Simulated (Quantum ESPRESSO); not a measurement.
# TlCl: valence-band photoemission, part 9 of 20

Aim: the valence spectrum of TlCl from He I to hard X-rays, and which orbitals make each feature.

Quantum ESPRESSO 7.5; DFT, PBE, plane waves, ultrasoft GBRV pseudopotentials, scalar-relativistic (the session's first sound run).

So far. Step 5 (The base run: bands): The path shows a direct gap of 2.08 eV (valence top at X, conduction bottom at X). Step 6 (With spin–orbit coupling: self-consistent run): The run ends at a pressure of 1.10 GPa.

The database entry behind the starting cell differs from later determinations by our own check (0.1 to 0.3 % short, probably kX units), so it need not match the best structure at ambient conditions.

**10. With PBEsol: self-consistent run**

This step: DFT, PBEsol, plane waves, ultrasoft GBRV pseudopotentials, scalar-relativistic (Quantum ESPRESSO 7.5).

The run is repeated with PBEsol on the same cell, to see how much the levels hang on the functional.

scf.in reads:

```
&control
  calculation = 'scf'
  prefix = 'pes'
  outdir = './tmp'
  pseudo_dir = './pp'
  tprnfor = .true.
  tstress = .true.
/
&system
  ibrav = 0
  nat = 2
  ntyp = 2
  ecutwfc = 40.0
  ecutrho = 200.0
  occupations = 'smearing'
  nbnd = 18
  smearing = 'fd'
  degauss = 0.00147
/
&electrons
  conv_thr = 1.2e-08
  mixing_beta = 0.5
  electron_maxstep = 120
/
ATOMIC_SPECIES
Tl 204.3800 tl_pbesol_v1.2.uspp.F.UPF
Cl 35.4500 cl_pbesol_v1.4.uspp.F.UPF
CELL_PARAMETERS angstrom
 3.834000000 0.000000000 0.000000000
 0.000000000 3.834000000 0.000000000
 0.000000000 0.000000000 3.834000000
ATOMIC_POSITIONS crystal
Tl 0.000000000 0.000000000 0.000000000
Cl 0.500000000 0.500000000 0.500000000
K_POINTS automatic
8 8 8 0 0 0
```

On the command line:

```console
> OMP_NUM_THREADS=1 mpirun -n 4 pw.x -nk 4 -in scf.in > scf.out
```

Output:

```text
[banner, memory and clock lines left out]
Program PWSCF v.7.5 starts

          URL

     Message from routine setup:
     using ibrav=0 with symmetry is DISCOURAGED, use correct ibrav instead

     G-vector sticks info

     bravais-lattice index     =            0
     lattice parameter (alat)  =       7.2452  a.u.
     unit-cell volume          =     380.3233 (a.u.)^3
     number of atoms/cell      =            2
     number of atomic types    =            2
     number of electrons       =        20.00
     number of Kohn-Sham states=           18
     kinetic-energy cutoff     =      40.0000  Ry
     charge density cutoff     =     200.0000  Ry
     scf convergence threshold =      1.2E-08
     mixing beta               =       0.5000
     number of iterations used =            8  plain     mixing
     Exchange-correlation= SLA  PW   PSX  PSC
                           (   1   4  10   8   0   0   0)

     celldm(1)=   7.245210  celldm(2)=   0.000000  celldm(3)=   0.000000
     celldm(4)=   0.000000  celldm(5)=   0.000000  celldm(6)=   0.000000

     crystal axes: (cart. coord. in units of alat)
               a(1) = (   1.000000   0.000000   0.000000 )
               a(2) = (   0.000000   1.000000   0.000000 )
               a(3) = (   0.000000   0.000000   1.000000 )

     reciprocal axes: (cart. coord. in units 2 pi/alat)
               b(1) = (  1.000000  0.000000  0.000000 )
               b(2) = (  0.000000  1.000000  0.000000 )
               b(3) = (  0.000000  0.000000  1.000000 )

     PseudoPot. # 1 for Tl read from file:
     ./pp/tl_pbesol_v1.2.uspp.F.UPF
     Pseudo is Ultrasoft + core correction, Zval = 13.0
     Generated by new atomic code, or converted to UPF format
     Using radial grid of  899 points,  6 beta functions with:
                l(1) =   0
                l(2) =   0
                l(3) =   1
                l(4) =   1
                l(5) =   2
                l(6) =   2
     Q(r) pseudized with  6 coefficients,  rinner =    1.100   1.100   1.100
                                                       1.100   1.100

     PseudoPot. # 2 for Cl read from file:
     ./pp/cl_pbesol_v1.4.uspp.F.UPF
     Pseudo is Ultrasoft + core correction, Zval =  7.0
     Generated by new atomic code, or converted to UPF format
     Using radial grid of  909 points,  6 beta functions with:
                l(1) =   0
                l(2) =   0
                l(3) =   1
                l(4) =   1
                l(5) =   2
                l(6) =   2
     Q(r) pseudized with  8 coefficients,  rinner =    1.300   1.300   1.300
                                                       1.300   1.300

     atomic species   valence    mass     pseudopotential
     Tl               13.00   204.38000     Tl( 1.00)
     Cl                7.00    35.45000     Cl( 1.00)

     48 Sym. Ops., with inversion, found

   Cartesian axes

     site n.     atom                  positions (alat units)
         1        Tl     tau(   1) = (   0.0000000   0.0000000   0.0000000  )
         2        Cl     tau(   2) = (   0.5000000   0.5000000   0.5000000  )

     number of k points=    35  Fermi-Dirac smearing, width (Ry)=  0.0015
                       cart. coord. in units 2pi/alat
        k(    1) = (   0.0000000   0.0000000   0.0000000), wk =   0.0039062
        k(    2) = (   0.0000000   0.0000000   0.1250000), wk =   0.0234375
        k(    3) = (   0.0000000   0.0000000   0.2500000), wk =   0.0234375
        k(    4) = (   0.0000000   0.0000000   0.3750000), wk =   0.0234375
        k(    5) = (   0.0000000   0.0000000  -0.5000000), wk =   0.0117188
        k(    6) = (   0.0000000   0.1250000   0.1250000), wk =   0.0468750
        k(    7) = (   0.0000000   0.1250000   0.2500000), wk =   0.0937500
        k(    8) = (   0.0000000   0.1250000   0.3750000), wk =   0.0937500
        k(    9) = (   0.0000000   0.1250000  -0.5000000), wk =   0.0468750
        k(   10) = (   0.0000000   0.2500000   0.2500000), wk =   0.0468750
        k(   11) = (   0.0000000   0.2500000   0.3750000), wk =   0.0937500
        k(   12) = (   0.0000000   0.2500000  -0.5000000), wk =   0.0468750
        k(   13) = (   0.0000000   0.3750000   0.3750000), wk =   0.0468750
        k(   14) = (   0.0000000   0.3750000  -0.5000000), wk =   0.0468750
        k(   15) = (   0.0000000  -0.5000000  -0.5000000), wk =   0.0117188
        k(   16) = (   0.1250000   0.1250000   0.1250000), wk =   0.0312500
[...]
k(   28) = (   0.2500000   0.2500000  -0.5000000), wk =   0.0468750
        k(   29) = (   0.2500000   0.3750000   0.3750000), wk =   0.0937500
        k(   30) = (   0.2500000   0.3750000  -0.5000000), wk =   0.0937500
        k(   31) = (   0.2500000  -0.5000000  -0.5000000), wk =   0.0234375
        k(   32) = (   0.3750000   0.3750000   0.3750000), wk =   0.0312500
        k(   33) = (   0.3750000   0.3750000  -0.5000000), wk =   0.0468750
        k(   34) = (   0.3750000  -0.5000000  -0.5000000), wk =   0.0234375
        k(   35) = (  -0.5000000  -0.5000000  -0.5000000), wk =   0.0039062

     Dense  grid:    18037 G-vectors     FFT dimensions: (  36,  36,  36)

     Smooth grid:    13037 G-vectors     FFT dimensions: (  30,  30,  30)

     Check: negative core charge=   -0.000007

     Initial potential from superposition of free atoms

     starting charge      19.9956, renormalised to      20.0000

     negative rho (up, down):  6.814E-02 0.000E+00
     Starting wfcs are   13 randomized atomic wfcs +    5 random wfcs

     per-process dynamical memory:    30.1 Mb

     Self-consistent Calculation

     iteration #  1     ecut=    40.00 Ry     beta= 0.50
     Davidson diagonalization with overlap
     ethr =  1.00E-02,  avg # of iterations =  8.1

     Threshold (ethr) on eigenvalues was too large:
     Diagonalizing with lowered threshold

     Davidson diagonalization with overlap
     ethr =  3.86E-04,  avg # of iterations =  3.3

     negative rho (up, down):  6.830E-02 0.000E+00

     total energy              =    -178.02717802 Ry
     estimated scf accuracy    <       0.07649445 Ry

     iteration #  2     ecut=    40.00 Ry     beta= 0.50
     Davidson diagonalization with overlap
     ethr =  3.82E-04,  avg # of iterations =  2.5

     negative rho (up, down):  6.784E-02 0.000E+00

     total energy              =    -178.04737779 Ry
     estimated scf accuracy    <       0.00745530 Ry

     iteration #  3     ecut=    40.00 Ry     beta= 0.50
     Davidson diagonalization with overlap
     ethr =  3.73E-05,  avg # of iterations =  5.5

     negative rho (up, down):  6.729E-02 0.000E+00

     total energy              =    -178.04842885 Ry
     estimated scf accuracy    <       0.00071815 Ry

     iteration #  4     ecut=    40.00 Ry     beta= 0.50
     Davidson diagonalization with overlap
     ethr =  3.59E-06,  avg # of iterations =  6.0

     negative rho (up, down):  6.726E-02 0.000E+00

     total energy              =    -178.04849975 Ry
     estimated scf accuracy    <       0.00001061 Ry

     iteration #  5     ecut=    40.00 Ry     beta= 0.50
     Davidson diagonalization with overlap
     ethr =  5.31E-08,  avg # of iterations =  4.1

     negative rho (up, down):  6.722E-02 0.000E+00

     total energy              =    -178.04851029 Ry
     estimated scf accuracy    <       0.00000162 Ry

     iteration #  6     ecut=    40.00 Ry     beta= 0.50
     Davidson diagonalization with overlap
     ethr =  8.08E-09,  avg # of iterations =  2.6

     negative rho (up, down):  6.721E-02 0.000E+00

     total energy              =    -178.04851050 Ry
     estimated scf accuracy    <       0.00000043 Ry

     iteration #  7     ecut=    40.00 Ry     beta= 0.50
     Davidson diagonalization with overlap
     ethr =  2.16E-09,  avg # of iterations =  2.1

     negative rho (up, down):  6.721E-02 0.000E+00

     End of self-consistent calculation

          k = 0.0000 0.0000 0.0000 (  1647 PWs)   bands (ev):

    -8.5023  -4.6423  -4.6423  -4.3941  -4.3941  -4.3941   0.6314   3.7234
     3.7234   3.7234  12.9034  12.9034  13.0056  13.0056  13.0056  17.6117
    19.1193  19.1193

          k = 0.0000 0.0000 0.1250 (  1631 PWs)   bands (ev):

    -8.4665  -4.6397  -4.6160  -4.4063  -4.4063  -4.3926   0.4900   3.7844
     3.7844   3.8468  11.4008  12.8158  12.8158  12.9969  14.1127  18.4481
    19.0043  19.0050

          k = 0.0000 0.0000 0.2500 (  1639 PWs)   bands (ev):

    -8.3771  -4.6348  -4.5541  -4.4360  -4.4360  -4.3904   0.1662   3.9372
     3.9372   4.2193   9.5925  12.3583  12.3583  13.2619  15.5539  18.2814
    19.1556  19.1559

          k = 0.0000 0.0000 0.3750 (  1634 PWs)   bands (ev):

    -8.2833  -4.6296  -4.4959  -4.4649  -4.4649  -4.3876  -0.1360   4.0991
     4.0991   4.8122   8.0009  11.9075  11.9075  13.6222  17.1026  17.4204
    19.0852  19.8348

          k = 0.0000 0.0000-0.5000 (  1622 PWs)   bands (ev):

    -8.2430  -4.6270  -4.4767  -4.4767  -4.4734  -4.3860  -0.2556   4.1692
     4.1692   5.2595   7.2003  11.7230  11.7230  13.8270  16.6235  18.9835
    19.0789  20.2128

          k = 0.0000 0.1250 0.1250 (  1631 PWs)   bands (ev):

    -8.4332  -4.6259  -4.6009  -4.4162  -4.4070  -4.4025   0.4174   3.4847
     3.8385   4.2362  11.1522  11.6422  12.7003  13.5658  14.7942  17.8863
    18.3103  19.7982

          k = 0.0000 0.1250 0.2500 (  1623 PWs)   bands (ev):

    -8.3504  -4.6165  -4.5413  -4.4394  -4.4337  -4.4009   0.2145   3.4127
     3.9732   4.6175   9.5700  11.5079  12.3922  13.8427  15.9997  17.6617
    18.0081  19.1421

          k = 0.0000 0.1250 0.3750 (  1632 PWs)   bands (ev):

    -8.2640  -4.6106  -4.4823  -4.4620  -4.4609  -4.3978  -0.0139   3.6000
     4.1146   4.8898   8.2275  11.3769  12.0557  13.9895  17.2997  17.9726
    18.1480  18.6410

          k = 0.0000 0.1250-0.5000 (  1622 PWs)   bands (ev):

[...]
18.6130  19.1608

          k = 0.0000 0.2500 0.2500 (  1628 PWs)   bands (ev):

[...]
17.3019  19.9370

          k = 0.0000 0.2500 0.3750 (  1621 PWs)   bands (ev):

[...]
18.1680  19.1576

          k = 0.0000 0.2500-0.5000 (  1624 PWs)   bands (ev):

[...]
18.2037  18.6264

          k = 0.0000 0.3750 0.3750 (  1620 PWs)   bands (ev):

[...]
17.9021  18.8813

          k = 0.0000 0.3750-0.5000 (  1638 PWs)   bands (ev):

[...]
17.1832  18.9199

          k = 0.0000-0.5000-0.5000 (  1628 PWs)   bands (ev):

[...]
k = 0.1250 0.1250 0.1250 (  1641 PWs)   bands (ev):

[...]
k = 0.1250 0.1250 0.2500 (  1632 PWs)   bands (ev):

[...]
k = 0.1250 0.1250 0.3750 (  1622 PWs)   bands (ev):

[...]
k = 0.1250 0.1250-0.5000 (  1618 PWs)   bands (ev):

[...]
k = 0.1250 0.2500 0.2500 (  1630 PWs)   bands (ev):

[...]
k = 0.1250 0.2500 0.3750 (  1619 PWs)   bands (ev):

[...]
k = 0.1250 0.2500-0.5000 (  1622 PWs)   bands (ev):

[...]
k = 0.1250 0.3750 0.3750 (  1626 PWs)   bands (ev):

[...]
k = 0.1250 0.3750-0.5000 (  1632 PWs)   bands (ev):

[...]
k = 0.1250-0.5000-0.5000 (  1632 PWs)   bands (ev):

[...]
k = 0.2500 0.2500 0.2500 (  1607 PWs)   bands (ev):

[...]
k = 0.2500 0.2500 0.3750 (  1623 PWs)   bands (ev):

[...]
k = 0.2500 0.2500-0.5000 (  1622 PWs)   bands (ev):

[...]
20.5429  20.8385

          k = 0.2500 0.3750 0.3750 (  1630 PWs)   bands (ev):

[...]
20.3359  20.6660

          k = 0.2500 0.3750-0.5000 (  1618 PWs)   bands (ev):

[...]
20.8669  21.1884

          k = 0.2500-0.5000-0.5000 (  1624 PWs)   bands (ev):

[...]
20.9861  21.6782

          k = 0.3750 0.3750 0.3750 (  1622 PWs)   bands (ev):

    -8.0206  -4.5487  -4.5487  -4.4886  -4.3701  -4.3701   1.8438   3.1776
     3.1776   3.6021   8.3818   8.3818   9.5549  16.3654  16.9910  16.9910
    21.5682  21.6700

          k = 0.3750 0.3750-0.5000 (  1628 PWs)   bands (ev):

    -7.9937  -4.5657  -4.5469  -4.5182  -4.3693  -4.3383   2.2102   3.0407
     3.3413   3.3699   8.0671   8.2768   9.0840  16.5962  17.0955  17.5240
    21.6054  21.9233

          k = 0.3750-0.5000-0.5000 (  1624 PWs)   bands (ev):

    -7.9654  -4.5634  -4.5634  -4.5556  -4.3536  -4.3210   2.7935   3.0420
     3.0420   3.3514   8.0140   8.0140   8.3376  16.9172  17.7225  17.7225
    21.8666  22.3477

          k =-0.5000-0.5000-0.5000 (  1640 PWs)   bands (ev):

    -7.9346  -4.5819  -4.5819  -4.5819  -4.3206  -4.3206   3.0605   3.2266
     3.2266   3.2266   7.6697   7.6697   7.6697  17.9308  17.9308  17.9308
    21.7070  22.1751

     the Fermi energy is     5.9461 ev

!    total energy              =    -178.04851056 Ry
     estimated scf accuracy    <          2.9E-09 Ry
     smearing contrib. (-TS)   =      -0.00000000 Ry
     internal energy E=F+TS    =    -178.04851056 Ry

     The total energy is F=E-TS. E is the sum of the following terms:
     one-electron contribution =     -29.54445205 Ry
     hartree contribution      =      28.08547462 Ry
     xc contribution           =     -71.07386119 Ry
     ewald contribution        =    -105.51567194 Ry

     convergence has been achieved in   7 iterations

     negative rho (up, down):  6.721E-02 0.000E+00

     Forces acting on atoms (cartesian axes, Ry/au):

     atom    1 type  1   force =     0.00000000    0.00000000    0.00000000
     atom    2 type  2   force =     0.00000000    0.00000000    0.00000000

     Total force =     0.000000     Total SCF correction =     0.000000

     Computing stress (Cartesian axis) and pressure

     negative rho (up, down):  6.721E-02 0.000E+00
          total   stress  (Ry/bohr**3)                   (kbar)     P=      -21.38
  -0.00014532   0.00000000   0.00000000          -21.38        0.00        0.00
   0.00000000  -0.00014532   0.00000000            0.00      -21.38        0.00
   0.00000000   0.00000000  -0.00014532            0.00        0.00      -21.38

     XML data file, charge density, pseudopotentials, collected wavefunctions

                                        0.00s GPU  (     381 calls)
```

Run time: 5 s. Hardware: 4 MPI ranks of Arm Neoverse V1, shared host; 20 s of CPU time.

This step gave:

```yaml
free_energy: -2422.4734 eV
fermi_energy: 5.946 eV
pressure: -2.138 GPa
gap_on_the_k_mesh: 1.941 eV
```

At this level the gap is 1.94 eV on the k-mesh of the self-consistent run, which can miss the band edges.

(Part 9 of 20 ends here.)

[Logs are printed without paths, hosts, clocks, repeated set-up lines and the standing remarks that a program may print on its own settings, such as how far it seeks lower states.]

[Hosts, paths, dates, database ids (printed as entryN), source tags and the programs' standing remarks are cut or masked in the printed files.]

[Maps of the electrostatic potential energy from the unnamed code leave out the sawtooth potential of an applied field or a dipole correction, so their vacuum need not be flat; work functions include it.]

[Peak lists hold at most the 14 tallest peaks of each spectrum; further lines can be left out.]
